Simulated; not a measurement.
# MgF2 (P4_2/mnm): Hf_Mg, q = 0, part 2 of 2

How does the lattice of MgF2 (P4_2/mnm) respond to Hf_Mg at charge 0, and which states lie at the filling edge? The model is a cell of 72 host atoms with 1 Mg taken out and 1 Hf put in.

Plane-wave PAW DFT, PBEsol; relaxation and single points of a defect supercell.

So far: Set-up; Relaxation, PBEsol.

**3. Single point on the relaxed structure**

Level of this step: plane-wave PAW DFT, PBEsol; single point of a neutral defect supercell on the structure relaxed with PBEsol; PAW set soft_1.

Defect states can disperse in a cell of this size, so the energy is taken again at a 2×2×2 shifted mesh, on the relaxed structure. This run also reports how far each state near the gap is spread.

The sampling is now a 2×2×2 shifted mesh.

The input, q0.point/input.yaml:

```yaml
crystal:
  checkpoint: "../q0.relax.run"
  host: checkpoint
basis:
  ecutwfc: 420
  xc_grid: 2
hamiltonian:
  xc: pbesol
  pseudopotentials: { kind: paw, paw: { folder: soft_1 }, xc_functional: pbe }
kpoints:
  mp_grid: { grid: [2, 2, 2], shift: [0.5, 0.5, 0.5] }
scf:
  occupations: { method: fermi_dirac, width: 0.01 }
  max_iter: 80
output:
  forces: true
  eigenvalues: true
  charged_corrections:
    epsilon: [2.03, 2.03, 2.06]
    static_epsilon: [5.73, 5.73, 4.84]
    defect_position: [0.5, 0.5, 0.666667]
  eigenstates: { localisation: true }
  populations: true
  band_densities: [{ bands: [v1, v1] }, { bands: [c1, c1] }]
  write_density: true
  write_potential: true
  volumetric_format: npy
  elf: true
checkpoint:
  read: "../q0.relax.run"
  write: "../q0.point.run"
  compress: false
  write_wavefunctions: false
  write_every: 100000
```

Launch:

```
$ dft run input.yaml --threads 4 --pin off --max-ram 15073MiB --backend cpu --events-out ev --progress --plain --runs-dir out
```

Numbers of over 12 decimals in the logs are rounded to 6 here.

Output:

```text
[...]
crystal.checkpoint: the structure is that of <dir>, a `relax` run, at its step 17: its result, under pbesol at a charge of 0 e; 72 atoms read, 0 with a starting moment; crystal.structure_sha256 for this input is
[...]
Crystal: 72 atoms, lattice volume = 791.292 Å³
Basis set: ecut = 420 eV, 15483 PW (Γ), exchange–correlation on 128×128×128 points (8 copies of the dense FFT grid, shifted against one another)
Bands: 368, of which v1, the nominal top of the filled ones, is band 296 counted from 1 (295 counted from 0)
Symmetry: 1 space group operations
[...]
k-points: 4 of 8 (time reversal used)
[...]
SCF iter   6: F=-98112.357621 eV  HF=-98112.357621 eV  |F-HF|=2.27e-9  |Δ(HF+E_count)|=   5.62e-9  Δρ=1.45e-6  dr2=1.20e-8  ethr=1.69e-11  ⟨swp⟩=9.5  Hψ=8674  notcnv=0
SCF 1 converged in 6 iterations: F = -98112.357621 eV  dr2 = 1.20e-8
[...]
SCF converged after 6 iterations
Free energy (F): -98112.357621 eV
[...]
Internal energy: -98112.357621 eV  (E = F + TS)
E sigma→0 (E₀):  -98112.357621 eV
Fermi energy:    9.387931 eV
[...]
--- Forces (eV/Å), atoms counted from 1 ---
  atom   1  Mg     0.00048720     0.00147566     0.00204142
  atom   2  Mg    -0.00137757    -0.00053136     0.00321540
  [... 12 atoms left out ...]
  atom  15  F     -0.00206710    -0.00979913     0.00051654
  [... 12 atoms left out ...]
  atom  28  F     -0.00576528     0.01348489     0.00603405
  [... 5 atoms left out ...]
  atom  34  F     -0.00457007     0.00232838     0.00356608
  [... 13 atoms left out ...]
  atom  48  F      0.00993415    -0.00664850     0.00857455
  [... 4 atoms left out ...]
  atom  53  F      0.00471902     0.00433664    -0.00023470
  atom  54  F      0.00771911     0.00077227    -0.00636000
  [... 1 atom left out ...]
  atom  56  Mg    -0.00224676     0.00419961     0.01160777
  [... 5 atoms left out ...]
  atom  62  Mg    -0.00016125     0.00214941    -0.00849332
  [... 5 atoms left out ...]
  atom  68  Hf    -0.01679282    -0.00744932    -0.00627924
  [... 2 atoms left out ...]
  atom  71  F      0.01376568    -0.00567821    -0.00209931
  [... 1 atom left out ...]
  max |Σ_I F_I| component: 9.75e-5 eV/Å
--- Band table (eV) ---
[...]
[... further k-points left out ...]
--- Löwdin populations: 72 sites ---
  site symbol       q [e]
     0     Mg      8.3472
     1     Mg      8.3451
  [... 12 atoms left out ...]
    14      F      7.5933
  [... 12 atoms left out ...]
    27      F      7.5768
  [... 5 atoms left out ...]
    33      F      7.5773
  [... 13 atoms left out ...]
    47      F      7.6434
  [... 4 atoms left out ...]
    52      F      7.7770
    53      F      7.6470
  [... 1 atom left out ...]
    55     Mg      8.3630
  [... 5 atoms left out ...]
    61     Mg      8.3639
  [... 5 atoms left out ...]
    67     Hf     25.0323
  [... 2 atoms left out ...]
    70      F      7.5595
  [... 1 atom left out ...]
  spilling = 0.004278 (of n_electrons = 592.000000)
--- Band densities, each state counted as filled ---
  window                                       electrons  max residual (eV)  cut levels
  bands: [v1, v1]                               2.000000             2.8e-9           0
  bands: [c1, c1]                               2.000000             1.2e-4           0
```

Wall time 99 s (4 threads of Arm Neoverse V1, shared host); peak memory 5 GiB; 6.4 min of CPU time.

Under PBEsol at a 2×2×2 shifted mesh the largest force component on this structure is 0.02 eV/Å.

States next to the filling edge at the first k-point, on the run's own zero (eigenstates.tsv). The participation number counts the atoms that a state is spread over, of 72; bands count from 0.

```
spin  band  energy (eV)  occupation  participation  largest share on  share
both   290        2.294        2.00           20.2               F10   0.13
both   291        2.320        2.00           20.0               F29   0.14
both   292        2.371        2.00           17.4               F23   0.17
both   293        2.419        2.00            8.6               F33   0.28
both   294        2.535        2.00           26.6               F33   0.08
both   295        8.976        2.00            5.6              Hf68   0.39
both   296        9.798        0.00            2.5              Hf68   0.62
both   297        9.837        0.00            2.5              Hf68   0.61
both   298       10.259        0.00           31.7              Hf68   0.14
both   299       11.139        0.00           35.9              Hf68   0.11
both   300       11.310        0.00           59.9              Hf68   0.03
```

Under PBEsol at the first k-point of a 2×2×2 shifted mesh, the highest filled state is spread over 6 of 72 atoms, and the lowest empty one, 0.82 eV above it, is spread over 2 of 72 atoms.

Löwdin populations of the atoms near the centre, and their excess over far atoms of the same element, which can also hold differences between inequivalent host sites (the log counts sites from 0):

```
atom  distance from the centre (Å)  electrons  excess
Hf68                          0.27     25.032       -
 F15                          2.02      7.593  -0.184
 F54                          2.03      7.647  -0.130
 F48                          2.03      7.643  -0.134
 F71                          2.05      7.559  -0.217
 F34                          2.19      7.577  -0.200
 F28                          2.20      7.577  -0.200
Mg56                          3.17      8.363   0.015
```

Smooth density of the highest filled band in the ab plane at fractional z = 0.667, through the centre, with atoms of Mg and F and Hf within 0.45 Å of it.

Values in Å⁻³, 13 rows by 16 columns, each cell a mean:
```
0.00 0.00 0.00 0.00 0.02 0.02 0.00 0.00 0.00 0.00 0.00 0.00 0.00 0.00 0.00 0.00
0.00 0.00 0.00 0.00 0.02 0.14 0.01 0.01 0.01 0.00 0.00 0.00 0.00 0.00 0.00 0.00
0.00 0.00 0.00 0.00 0.00 0.02 0.02 0.03 0.02 0.01 0.00 0.00 0.00 0.00 0.00 0.00
0.00 0.00 0.01 0.00 0.02 0.07 0.11 0.11 0.06 0.01 0.01 0.00 0.00 0.00 0.00 0.00
0.00 0.01 0.06 0.02 0.03 0.10 0.24 0.29 0.10 0.01 0.03 0.01 0.00 0.00 0.00 0.00
0.00 0.00 0.00 0.00 0.02 0.05 0.12 0.10 0.06 0.01 0.00 0.00 0.00 0.00 0.00 0.00
0.00 0.00 0.00 0.00 0.00 0.00 0.01 0.08 0.18 0.08 0.02 0.00 0.00 0.00 0.00 0.00
0.00 0.00 0.00 0.00 0.00 0.01 0.01 0.09 0.24 0.11 0.02 0.00 0.00 0.00 0.00 0.00
0.00 0.00 0.00 0.00 0.00 0.02 0.01 0.02 0.04 0.02 0.01 0.00 0.00 0.01 0.00 0.00
0.00 0.00 0.00 0.00 0.00 0.00 0.00 0.00 0.01 0.00 0.00 0.00 0.00 0.00 0.00 0.00
0.00 0.00 0.00 0.00 0.00 0.00 0.00 0.00 0.00 0.00 0.01 0.00 0.00 0.00 0.00 0.00
0.00 0.00 0.00 0.00 0.00 0.00 0.00 0.00 0.00 0.00 0.00 0.00 0.00 0.00 0.00 0.00
0.00 0.00 0.00 0.00 0.00 0.00 0.00 0.00 0.00 0.00 0.00 0.00 0.00 0.00 0.00 0.00
```
Columns run along a (9.3 Å), rows up along b (9.3 Å). Atoms in or near the plane, at fractional coordinates: Mg at (0.00, 0.00), F at (0.34, 0.36), F at (0.15, 0.15), Mg at (0.00, 0.50), F at (0.32, 0.89), F at (0.14, 0.66), Mg at (0.50, 0.00), F at (0.85, 0.35), F at (0.65, 0.16), Hf at (0.48, 0.52), F at (0.85, 0.85), F at (0.67, 0.64).

Smooth density of the lowest empty band in the ab plane at fractional z = 0.667, through the centre, with atoms of Mg and F and Hf within 0.45 Å of it.

Values in Å⁻³, 13 rows by 16 columns, each cell a mean:
```
0.00 0.00 0.00 0.00 0.00 0.00 0.00 0.00 0.00 0.00 0.00 0.00 0.00 0.00 0.00 0.00
0.00 0.00 0.00 0.00 0.00 0.00 0.00 0.00 0.00 0.00 0.00 0.00 0.00 0.00 0.00 0.00
0.00 0.00 0.00 0.00 0.00 0.00 0.00 0.00 0.00 0.00 0.00 0.00 0.00 0.00 0.00 0.00
0.00 0.00 0.00 0.00 0.00 0.00 0.00 0.00 0.00 0.00 0.00 0.00 0.00 0.00 0.00 0.00
0.00 0.00 0.00 0.00 0.00 0.01 0.01 0.01 0.02 0.00 0.04 0.04 0.00 0.00 0.00 0.00
0.00 0.00 0.00 0.00 0.00 0.02 0.05 0.07 0.11 0.03 0.00 0.00 0.00 0.00 0.00 0.00
0.00 0.00 0.00 0.00 0.00 0.01 0.04 0.15 0.08 0.05 0.01 0.00 0.00 0.00 0.00 0.00
0.00 0.00 0.00 0.00 0.00 0.00 0.01 0.03 0.01 0.01 0.00 0.00 0.00 0.00 0.00 0.00
0.00 0.00 0.00 0.00 0.00 0.04 0.01 0.00 0.00 0.00 0.00 0.00 0.00 0.00 0.00 0.00
0.00 0.00 0.00 0.00 0.00 0.00 0.00 0.00 0.00 0.00 0.00 0.00 0.00 0.00 0.00 0.00
0.00 0.00 0.00 0.00 0.00 0.00 0.00 0.00 0.00 0.00 0.00 0.00 0.00 0.00 0.00 0.00
0.00 0.00 0.00 0.00 0.00 0.00 0.00 0.00 0.00 0.00 0.00 0.00 0.00 0.00 0.00 0.00
0.00 0.00 0.00 0.00 0.00 0.00 0.00 0.00 0.00 0.00 0.00 0.00 0.00 0.00 0.00 0.00
```
Columns run along a (9.3 Å), rows up along b (9.3 Å). Atoms in or near the plane, at fractional coordinates: Mg at (0.00, 0.00), F at (0.34, 0.36), F at (0.15, 0.15), Mg at (0.00, 0.50), F at (0.32, 0.89), F at (0.14, 0.66), Mg at (0.50, 0.00), F at (0.85, 0.35), F at (0.65, 0.16), Hf at (0.48, 0.52), F at (0.85, 0.85), F at (0.67, 0.64).

Valence density in the ab plane at fractional z = 0.667, through the centre, with atoms of Mg and F and Hf within 0.45 Å of it. It is the smooth field of the valence electrons, not physical close to the nuclei.

Values in e/Å³, 13 rows by 16 columns, each cell a mean:
```
 7  0  0  0  1  3  1  3  5  0  0  0  0  0  0  3
 0  0  0  0  4  8  1  0  0  0  0  0  1  7  4  0
 0  0  0  0  0  1  0  0  0  0  0  0  1  4  2  0
 0  1  3  1  0  0  0  0  0  0  1  1  0  0  0  0
 0  3  9  2  0  0  0  1  0  1  8  6  0  0  0  0
 3  1  1  0  0  0  1 16 13  1  2  1  0  0  0  2
14  1  0  0  0  0  2 18 15  1  0  0  0  0  0  8
 1  0  0  0  1  4  1  1  1  0  0  0  1  3  2  1
 0  0  0  0  2  8  2  0  0  0  0  0  1  8  4  0
 0  0  0  0  0  1  0  0  0  0  0  0  0  1  0  0
 0  2  8  3  0  0  0  0  0  2  8  3  0  0  0  0
 0  1  5  2  0  0  0  0  0  1  4  2  0  0  0  0
12  1  0  0  0  0  0  7 12  1  0  0  0  0  0  5
```
Columns run along a (9.3 Å), rows up along b (9.3 Å). Atoms in or near the plane, at fractional coordinates: Mg at (0.00, 0.00), F at (0.34, 0.36), F at (0.15, 0.15), Mg at (0.00, 0.50), F at (0.32, 0.89), F at (0.14, 0.66), Mg at (0.50, 0.00), F at (0.85, 0.35), F at (0.65, 0.16), Hf at (0.48, 0.52), F at (0.85, 0.85), F at (0.67, 0.64).

From the caveats of place-levels on the PBEsol run of this state at a 2×2×2 shifted mesh, each cut to its opening words:

- charge 0: its displacements don't fall off away from the defect: farther atoms stand 0.034 Å off the host's places

**4. Summary of results**

- charge: 0
- total moment: none, the run has no spin polarisation
- energy over the lowest state of this charge, uncorrected: 0.07 eV
- energy gained in the first finished relaxation of this state as set up: 2.16 eV, from the randomly displaced start
- largest displacement from the ideal sites: 0.46 Å
- neighbours of Hf68: F 2.03, F 2.07, F 2.07, F 2.08, F 2.20, F 2.20 Å
- move of Hf68 off its site: 0.27 Å
- highest filled state at the first k-point: spread over 6 of 72 atoms
- lowest empty state at the first k-point: 0.82 eV above it, spread over 2 of 72 atoms

In words: At charge 0 the cell relaxes by 2.16 eV from its start (a figure that depends in part on that start) in its first finished relaxation; after the last one (PBEsol) atoms stand up to 0.46 Å from the ideal sites; at the first k-point the highest filled state is spread over 6 of 72 atoms and the lowest empty one lies 0.82 eV above it. place-levels (PBEsol) holds charge 0 at 2 μB (lowest) and 0 μB (0.07 eV over the lowest), and puts (+1/0) at 6.61 eV and (0/−1) at 7.21 eV above the valence top, with a gap of 6.89 eV. Another run of this charge, with another spin or start, lies 0.07 eV lower under PBEsol at a 2×2×2 shifted mesh, a margin that sampling or further relaxation can turn. The energy fell by 2.158 eV from the randomly displaced start; against the sites as typed, F33 ends farthest off, by 0.46 Å, once the mean shift is taken out. Keep in mind: PBEsol makes the gap too small and tends to spread out bound carriers; spin–orbit coupling, which can matter with heavy atoms, is left out.

[Logs are printed without paths, hosts, clocks, repeated set-up lines and the standing remarks that a program may print on its own settings, such as how far it seeks lower states.]

[Hosts, paths, dates, database ids (printed as entryN), source tags and the programs' standing remarks are cut or masked in the printed files.]

[A defect's name tells the site on which it was built; relaxed atoms can leave that site.]

[For some hosts the program warned that the k-mesh of the response run may be too coarse for force constants and the static dielectric constant; such warnings are not shown here.]
